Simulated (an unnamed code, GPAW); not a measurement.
# SnBr2 (model structure) sheet: optical absorption, part 2 of 2

Wanted: the polarisability per area and the absorbance of a SnBr2 (model structure) sheet. The cell was made here by substitution or stacking, whether or not such a phase is known. The cell is first relaxed with the unnamed code.

GPAW 26.7.0; DFT, LDA, plane-wave PAW (GPAW data sets), scalar-relativistic, RPA, optical limit.

So far: Set-up; Relaxation.

### Step 3. Ground state

First the ground state: is it a metal or has it a gap?

This step: DFT, LDA, plane-wave PAW (GPAW data sets), scalar-relativistic, ground state (GPAW 26.7.0).

The cell differs from the one that the last finished run ended in (c 29.985 → 19.246 Å).

gs.py

```python
from ase import Atoms
from ase.dft.bandgap import bandgap
from gpaw import GPAW, PW, FermiDirac

atoms = Atoms(['Sn', 'Br', 'Br'],
              cell=[[4.200828252686, 0.000000003511, 0.000000000000],
                    [-2.100414129384, 3.638023982006, 0.000000000000],
                    [0.000000000000, 0.000000000000, 19.246000000000]],
              scaled_positions=[[0.333333333333, 0.666666666667, 0.500000000000],
                                [1.000000000000, 1.000000000000, 0.586807389200],
                                [0.666666666667, 0.333333333333, 0.413192610800]],
              pbc=[True, True, False])
atoms.calc = GPAW(mode=PW(450), xc='LDA', kpts={'size': (6, 6, 1), 'gamma': True},
                  occupations=FermiDirac(0.05), maxiter=150, txt='gs.txt')
print('energy (eV)', atoms.get_potential_energy())
print('Fermi level (eV)', atoms.calc.get_fermi_level())
print('valence electrons', atoms.calc.get_number_of_electrons())
print('gap (eV)', bandgap(atoms.calc, output=None)[0])
print('direct gap (eV)', bandgap(atoms.calc, direct=True, output=None)[0])
atoms.calc.write('gs.gpw')
```

Run with:

```sh
> OMP_NUM_THREADS=1 python gs.py
```

Numbers of over 12 decimals in the logs are rounded to 6 here.

The program printed:

```text
__  _  _
 | _ |_)|_||  |
 |__||  | ||/\| - 26.7.0

Versions:
  Python: 3.12.14
  ASE:    3.29.0
  Numpy:  2.5.5
  Scipy:  1.18.1
  Libxc:  7.0.0

Input parameters:
  mode=PW(ecut=450.000000),
  kpts=MonkhorstPack(size=(6, 6, 1), gamma=True),
  maxiter=150,
  occupations=Occupations(name='fermi-dirac', width=0.05, fixmagmom=False),
  xc=XC(name='LDA')

Diagonalizing LCAO Hamiltonian
Converting LCAO to pw mode

              Br

        Sn

            Br

Atoms  # Å, Bohr magnetons
|   | symbol |         x |        y |         z |    initial magnetic moments |
| 0 |     Sn | -0.000000 | 2.425349 |  9.623000 | ( 0.0000,  0.0000,  0.0000) |
| 1 |     Br |  2.100414 | 3.638024 | 11.293695 | ( 0.0000,  0.0000,  0.0000) |
| 2 |     Br |  2.100414 | 1.212675 |  7.952305 | ( 0.0000,  0.0000,  0.0000) |

Unit cell  # Å
| periodic |         x |        y |         z |   lengths |     angles |
|      yes |  4.200828 | 0.000000 |  0.000000 |  4.200828 |  90.000000 |
|      yes | -2.100414 | 3.638024 |  0.000000 |  4.200828 |  90.000000 |
|       no |  0.000000 | 0.000000 | 19.246000 | 19.246000 | 120.000000 |

Number of symmetries: 6
Symmetry operations  # r_c * U_cc + t_c -> r_c
|   | kind |            matrix            |
| 0 |  σ   |  1, 1, 0,  0,-1, 0,  0, 0, 1 |
| 1 |  E   |  1, 0, 0,  0, 1, 0,  0, 0, 1 |
| 2 |  C3  |  0, 1, 0, -1,-1, 0,  0, 0, 1 |
| 3 |  σ   |  0,-1, 0, -1, 0, 0,  0, 0, 1 |
| 4 |  σ   | -1, 0, 0,  1, 1, 0,  0, 0, 1 |
| 5 |  C3  | -1,-1, 0,  1, 0, 0,  0, 0, 1 |

BZ-sampling:
  Number of BZ points: 36
  Number of IBZ points: 7

  Monkhorst-Pack size: [6, 6, 1]
  Monkhorst-Pack shift: [0.083333, 0.083333, 0.0]

K-points  # in reciprocal-cell coordinates
|   |                                coordinates |     weight |
| 0 | (  0.00000000,   0.00000000,   0.00000000) | 0.02777778 |
| 1 | (  0.16666667,   0.00000000,   0.00000000) | 0.16666667 |
| 2 | (  0.33333333,  -0.16666667,   0.00000000) | 0.16666667 |
| 3 | (  0.33333333,   0.00000000,   0.00000000) | 0.16666667 |
| 4 | (  0.33333333,   0.33333333,   0.00000000) | 0.05555556 |
| 5 | (  0.50000000,   0.33333333,   0.00000000) | 0.33333333 |
| 6 | (  0.50000000,   0.50000000,   0.00000000) | 0.08333333 |

Plane wave coefficients: 6457
Cutoff: 450.000000 eV

Spin-components: 1 (collinear spins)
Bands:           17
Projectors:      16
Spin-degeneracy: 2
Datatype:        complex128

Parallelization:
  kpt:    1
  domain: 1
  band:   1

Density:
  Valence electrons: 28.0
  Components: 1
  Grid points: [21 21 96]
  Charge: 0.0  # |e|

Potential:
  Grid points: [21 21 96]

species:
  Sn:
    name:    Tin
    id:
    Z:       50.0
    valence: 14
    core:    36
    charge:  0.0  # [|e|]
    compensation charges:
      type: gauss
      rc: 0.38  # [Å]
      lmax: 2
    cutoffs:
      filter: 2.23  # [Å]
      core: 2.35  # [Å]
    projectors
    | kind |    occ | energy [eV] | rcut [Å] |
    |   5s |  2.000 |     -10.799 |    1.201 |
    |   5p |  2.000 |      -3.869 |    1.270 |
    |   4d | 10.000 |     -25.910 |    1.185 |
    |    s |        |      16.413 |    1.201 |
    |    p |        |      23.342 |    1.270 |
    |    d |        |       1.302 |    1.185 |

    Using partial waves for Sn as LCAO basis

  Br:
    name:    Bromine
    id:
    Z:       35.0
    valence: 7
    core:    28
    charge:  0.0  # [|e|]
    compensation charges:
      type: gauss
      rc: 0.35  # [Å]
      lmax: 2
    cutoffs:
      filter: 1.98  # [Å]
      core: 2.38  # [Å]
    projectors
    | kind |    occ | energy [eV] | rcut [Å] |
    |   4s |  2.000 |     -20.306 |    1.111 |
    |   4p |  5.000 |      -8.003 |    1.111 |
    |    s |        |       6.906 |    1.111 |
    |    p |        |      19.208 |    1.111 |
    |    d |        |       0.000 |    1.111 |

    Using partial waves for Br as LCAO basis

Reference energy: -309490.675588  # eV

eigensolver:
  PPCG
  Converge bands: occupied
  niter=2

density mixing:
  MSR1-Mixer
  Pratt-step length: 0.05
  Maximum mixing coefficient: 0.75
  Old densities: 10
  SVD Regularization: 0.005
  Good broyden scale: 1.0
  Trust region scale: 1.0
  Backstep threshold: 4.0
  History deletion threshold: 6.0
  Fourier metric: weight=20.0, sigma=0.015

occupation numbers:
  Fermi-Dirac:
    width: 0.0500  # eV

poisson solver:
  ecut: 3600.000000  # eV

xc functional:
  name: None

convergence criteria:
- Maximum [total energy] change in last 3 cyles: 0.0005 eV / valence electron
- Maximum integral of absolute [dens]ity change: 0.0001 electrons / valence electron
- Maximum integral of absolute [eigenst]ate change: 4e-08 eV^2 / valence electron
maximum number of iterations: 150

SCF iterations
|iter     |      energy | eigst |  dens |
|iter:   1||  -11.135746 | -0.17 |       |
|iter:   2||  -11.086008 | -1.95 | -1.36 |
|iter:   3||  -10.910822 | -1.90 | -1.41 |
|iter:   4||  -10.906003 | -3.73 | -1.89 |
|iter:   5||  -10.905740c| -4.72 | -2.31 |
|iter:   6||  -10.905741c| -5.91 | -3.40 |
|iter:   7||  -10.905741c| -7.02 | -3.88 |
|iter:   8||  -10.905741c| -7.58c| -4.41c|

Converged in 8 steps
Energy contributions relative to reference atoms: (reference = -309490.675588)

Energy contributions:
  Kinetic:          16.605860
  Coulomb:         -17.245581
  Zero:             -0.045960
  External:          0.000000
  Xc:              -10.220059
  Entropy:          -0.000000
  Spinorbit:         0.000000
  ----------------------------
  Free energy:     -10.905741
  Extrapolated:    -10.905741

dipole moment: (7.217497, 15.098907, -0.000018)  # |e|*Ang

Fermi level: -2.619
Eigenvalues  # (at kpt = [0.000, 0.000, 0.000])
| band index |      eig [eV] | occ [0-2] |
|          0 |       -24.174 |     2.000 |
|        ... |               |           |
|          6 |       -17.799 |     2.000 |
|          7 |        -9.842 |     2.000 |
|          8 |        -5.574 |     2.000 |
|          9 |        -5.428 |     2.000 |
|         10 |        -5.428 |     2.000 |
|         11 |        -5.273 |     2.000 |
|         12 |        -5.273 |     2.000 |
|         13 |        -4.183 |     2.000 |
|         14 |        -1.657 |     0.000 |
|         15 |         0.011 |     0.000 |
|         16 |         0.011 |     0.000 |

Gap: 2.016 eV
Transition (v -> c):
  (s=0, k=2, n=13, [0.33, -0.17, 0.00]) -> (s=0, k=0, n=14, [0.00, 0.00, 0.00])
Direct/indirect transitions are different
Direct gap: 2.526 eV
Transition at: (s=0, k=0, n=13, [0.00, 0.00, 0.00])
vacuum-level: 2.814  # V

--- standard output ---
energy (eV) -10.905741
Fermi level (eV) -2.619205
valence electrons 28.0
gap (eV) 2.015999
direct gap (eV) 2.526068
```

This step gave:

```
energy                 : -10.91 eV
Fermi energy           : -2.619 eV
gap on the k-mesh      : 2.016 eV
direct gap on the mesh : 2.526 eV
electrons              : 28
```

There is a gap, 2.02 eV on this mesh (points off the mesh can give less), so no carriers' term is needed.

### Step 4. Bands for the response

The response needs many more empty bands than the density does.

This step: DFT, LDA, plane-wave PAW (GPAW data sets), scalar-relativistic, bands at fixed density (GPAW 26.7.0).

nscf.py

```python
from ase.dft.bandgap import bandgap
from gpaw import GPAW, FermiDirac

calc = GPAW('gs.gpw').fixed_density(kpts={'size': (18, 18, 1), 'gamma': True}, nbands=64, convergence={'bands': 58},
                                    occupations=FermiDirac(0.001), txt='nscf.txt')
print('gap (eV)', bandgap(calc, output=None)[0])
print('direct gap (eV)', bandgap(calc, direct=True, output=None)[0])
print('top band over the Fermi level (eV)', min(calc.get_eigenvalues(kpt=k)[57] for k in range(len(calc.get_ibz_k_points()))) - calc.get_fermi_level())
calc.write('full.gpw', mode='all')
```

Run with:

```sh
> OMP_NUM_THREADS=1 python nscf.py
```

The program printed:

```text
Diagonalizing LCAO Hamiltonian
Converting LCAO to pw mode
convergence criteria:
- Maximum integral of absolute [eigenst]ate change: 4e-08 eV^2 / valence electron
maximum number of iterations: 150

SCF iterations
|iter     |      energy | eigst |  dens |
|iter:   1||             | +3.58 |       |
|iter:   2||             | +2.17 |       |
|iter:   3||             | +1.22 |       |
|iter:   4||             | +0.00 |       |
|iter:   5||             | -1.00 |       |
|iter:   6||             | -1.90 |       |
|iter:   7||             | -2.65 |       |
|iter:   8||             | -3.45 |       |
|iter:   9||             | -4.14 |       |
|iter:  10||             | -4.86 |       |
|iter:  11||             | -5.50 |       |
|iter:  12||             | -6.13 |       |
|iter:  13||             | -6.68 |       |
|iter:  14||             | -7.12 |       |
|iter:  15||             | -7.54c|       |
SCF steps: 15
  __  _  _
 | _ |_)|_||  |
 |__||  | ||/\| - 26.7.0

Versions:
  Python: 3.12.14
  ASE:    3.29.0
  Numpy:  2.5.5
  Scipy:  1.18.1
  Libxc:  7.0.0

Input parameters:
  mode=PW(ecut=450.000000),
  convergence={'bands': 58},
  gpts=array([21, 21, 96]),
  kpts=MonkhorstPack(size=(18, 18, 1), gamma=True),
  maxiter=150,
  nbands=64,
  occupations=Occupations(name='fermi-dirac', width=0.001, fixmagmom=False),
  parallel={},
  xc=XC(name='LDA')

--- standard output ---
gap (eV) 2.015999
direct gap (eV) 2.526068
top band over the Fermi level (eV) 17.500298
```

### Step 5. Dielectric function, RPA

Transitions between filled and empty bands, summed over the zone, give the optical response, so mesh, band count and broadening shape it.

The induced potential is part of this response.

This step: DFT, LDA, plane-wave PAW (GPAW data sets), scalar-relativistic, RPA, optical limit (GPAW 26.7.0).

df.py

```python
from gpaw.response.df import DielectricFunction

df = DielectricFunction('full.gpw', frequencies={'type': 'nonlinear', 'domega0': 0.03, 'omega2': 8},
                        ecut=50,
                        eta=0.1,
                        nbands=58,
                        truncation='2D',
                        txt='df.txt')
for direction in ['x', 'z']:
    df.get_polarizability(xc='RPA', direction=direction, filename=f'df_{direction}.csv')
```

Run with:

```sh
> OMP_NUM_THREADS=1 python df.py
```

The program printed:

```text
Using integrator: PointIntegrator
NonLinearFrequencyDescriptor(from 0.000 to 40.815 eV, 438 points)
Nonperiodic BCs:  [False False  True]
Using integrator: PointIntegrator
NonLinearFrequencyDescriptor(from 0.000 to 40.815 eV, 438 points)
Nonperiodic BCs:  [False False  True]

Calculating chi0 body with:
    Ground state adapter containing:
    Number of spins: 1
    Number of kpoints: 324
    Number of irreducible kpoints: 37
    Number of completely occupied states: 14
    Number of partially occupied states: 14

    Linear response parametrization:
    q_c: [0.0, 0.0, 0.0]
    Number of frequency points: 438
    Planewave cutoff: 50.0
    Number of bands: 58
    Number of planewaves: 257
    Broadening (eta): 0.1

Integrating chi0 body.

Symmetries of q_c:
    Direct symmetries (Uq -> q): 6
    Indirect symmetries (TUq -> q): 6
In total 12 allowed symmetries.

37 groups of equivalent kpoints. 88.580247% reduction.

Integral kind: spectral function

Calculating chi0 optical extensions with:
    Ground state adapter containing:
    Number of spins: 1
    Number of kpoints: 324
    Number of irreducible kpoints: 37
    Number of completely occupied states: 14
    Number of partially occupied states: 14

    Linear response parametrization:
    Number of frequency points: 438
    Planewave cutoff: 50.0
    Number of bands: 58
    Number of planewaves: 257
    Broadening (eta): 0.1
Integrating chi0 head and wings.

Symmetries of q_c:
    Direct symmetries (Uq -> q): 6
    Indirect symmetries (TUq -> q): 6
In total 12 allowed symmetries.

37 groups of equivalent kpoints. 88.580247% reduction.

Integral kind: spectral function wings
```

Read-outs, printed or worked out from the files:

| Property | Result |
| --- | --- |
| static polarisability along x | 2.361 Å |
| strongest absorbance peak | 4.653 eV |
| peak absorbance | 17.97 % |

Some rows of df_x.csv (energy; Re and Im without local fields; Re and Im with them):

```text
0.000000, 2.851138, 0.000000, 2.361549, 0.000000
0.460735, 2.879233, 0.012390, 2.383091, 0.009488
0.943989, 2.974347, 0.027734, 2.455687, 0.021087
1.451455, 3.168482, 0.050864, 2.602236, 0.038086
1.984998, 3.543717, 0.096867, 2.879056, 0.070256
2.546682, 4.417018, 0.286094, 3.489924, 0.191324
3.138794, 5.210518, 1.765115, 4.098527, 1.049993
3.763875, 5.341705, 4.939701, 4.920506, 2.927378
4.424758, 2.010328, 6.652100, 2.826495, 6.687419
5.124608, -1.165905, 3.319900, -1.938158, 3.068904
5.866977, -0.554160, 3.466784, -0.378732, 2.456668
6.655862, -1.933154, 1.812566, -2.085164, 1.823371
7.495775, -0.692399, 0.817505, -0.858557, 0.659632
8.391833, 0.490536, 1.126479, -0.013976, 0.638167
9.349861, -0.588305, 1.575409, -0.384265, 1.034387
10.376517, -0.927979, 1.147450, -0.551478, 0.836671
11.479449, -0.637240, 0.858807, -0.373691, 0.939553
12.667487, -0.739792, 0.652245, -0.532404, 0.569205
13.950874, -0.671381, 0.538944, -0.430439, 0.499496
15.341572, -0.524250, 0.339538, -0.391662, 0.313229
16.853625, -0.437329, 0.337730, -0.270093, 0.257583
```

The absorbance of the free sheet, E ∥ x has structure finer than the step of the table below, so its rows give means over 0.5 eV, whole bins alone (the curve runs from 0 to 17.5 eV). Peaks (eV: height): 4.65: 18.0, 6.28: 11.2, 9.68: 7.26.

Values under the direct gap are tails of Lorentzian lines. The absorbance of the free sheet, E ∥ x by photon energy; means over each step:

```tsv
photon energy (eV)	absorbance of the free sheet, E ∥ x (%)
0.5	0.00361
1.0	0.0149
1.5	0.0395
2.0	0.0948
2.5	0.326
3.0	1.66
3.5	4.17
4.0	9.78
4.5	16.7
5.0	11.8
5.5	8.14
6.0	9.33
6.5	9.14
7.0	4.43
7.5	3.06
8.0	3.55
8.5	4.66
9.0	6.56
9.5	6.37
10.0	5.89
10.5	5.11
11.0	4.81
11.5	6.08
12.0	5.32
12.5	4.56
13.0	3.90
13.5	3.78
14.0	4.00
14.5	3.37
15.0	3.46
15.5	2.99
16.0	3.04
16.5	2.67
17.0	2.84
```

The Im polarisability per area has structure finer than the step of the table below, so its rows give means over 0.5 eV, whole bins alone (the curve runs from 0 to 17.5 eV). Peaks (eV: height): E ∥ x 4.56: 7.58; E ∥ z 8.21: 0.405, 11.48: 0.396, 14.59: 0.601, 16.85: 0.889.

Values under the direct gap are tails of Lorentzian lines. Table of Im polarisability per area by photon energy; means over each step:

```tsv
photon energy (eV)	E ∥ x (Å)	E ∥ z (Å)
0.5	0.0104	2.1e-4
1.0	0.0229	4.4e-4
1.5	0.0407	7.1e-4
2.0	0.0735	0.00116
2.5	0.201	0.00422
3.0	0.877	0.00824
3.5	1.94	0.00967
4.0	4.28	0.00589
4.5	7.06	0.00773
5.0	4.30	0.0174
5.5	2.54	0.0339
6.0	2.70	0.0301
6.5	2.46	0.0395
7.0	1.05	0.0287
7.5	0.662	0.0467
8.0	0.723	0.252
8.5	0.903	0.236
9.0	1.23	0.190
9.5	1.13	0.196
10.0	0.986	0.137
10.5	0.807	0.154
11.0	0.722	0.209
11.5	0.884	0.328
12.0	0.737	0.190
12.5	0.602	0.273
13.0	0.491	0.402
13.5	0.458	0.466
14.0	0.467	0.566
14.5	0.379	0.570
15.0	0.376	0.469
15.5	0.313	0.552
16.0	0.308	0.673
16.5	0.261	0.813
17.0	0.270	0.838
```

The Re polarisability per area by photon energy:

```tsv
photon energy (eV)	E ∥ x (Å)	E ∥ z (Å)
0.0	2.36	0.373
0.5	2.39	0.373
1.0	2.47	0.375
1.5	2.62	0.377
2.0	2.89	0.382
2.5	3.41	0.390
3.0	3.96	0.391
3.5	4.95	0.398
4.0	5.11	0.402
4.5	2.24	0.421
5.0	-2.12	0.434
5.5	-0.930	0.442
6.0	-0.325	0.446
6.5	-1.84	0.460
7.0	-1.53	0.497
7.5	-0.852	0.573
8.0	-0.273	0.697
8.5	0.186	0.373
9.0	-0.248	0.474
9.5	-0.262	0.403
10.0	-0.611	0.451
10.5	-0.515	0.517
11.0	-0.390	0.578
11.5	-0.392	0.480
12.0	-0.586	0.514
12.5	-0.559	0.625
13.0	-0.499	0.617
13.5	-0.451	0.593
14.0	-0.444	0.527
14.5	-0.405	0.423
15.0	-0.402	0.422
15.5	-0.352	0.500
16.0	-0.342	0.519
16.5	-0.309	0.308
17.0	-0.254	0.152
```

### Step 6. Outcome

```yaml
static_polarisability_along_x: 2.36 Å
strongest_absorbance_peak: 4.65 eV
peak_absorbance: 18.0 %
```

What this shows: At this level (LDA, RPA) the SnBr2 sheet has a static in-plane polarisability of 2.36 Å and absorbs 0.1 % of green light at normal incidence. In the base run the highest peak of the absorbance is 18.0 % of normally incident light, at 4.65 eV (E ∥ x, up to 17 eV). On the mesh the gap is 2.02 eV and the least direct gap 2.53 eV, so on this mesh the band edges lie at different points. Excitons and phonon-assisted transitions are missing; LDA gaps are as a rule too small, which pulls the onset down and the polarisability up. Spin-orbit coupling is left out although heavy atoms are present. The sum runs over mesh points, so small or evenly spaced maxima can still be ripples of the mesh. The curves end at 17 eV, about where the summed bands run out. GPAW gives the polarisability directly, with the Coulomb interaction cut off across the sheet.

[Machine, clock and banner lines and Python warnings are left out of the logs.]

[Logs are printed without paths, hosts, clocks, repeated set-up lines and the standing remarks that a program may print on its own settings, such as how far it seeks lower states.]

[Hosts, paths, dates, database ids (printed as entryN), source tags and the programs' standing remarks are cut or masked in the printed files.]
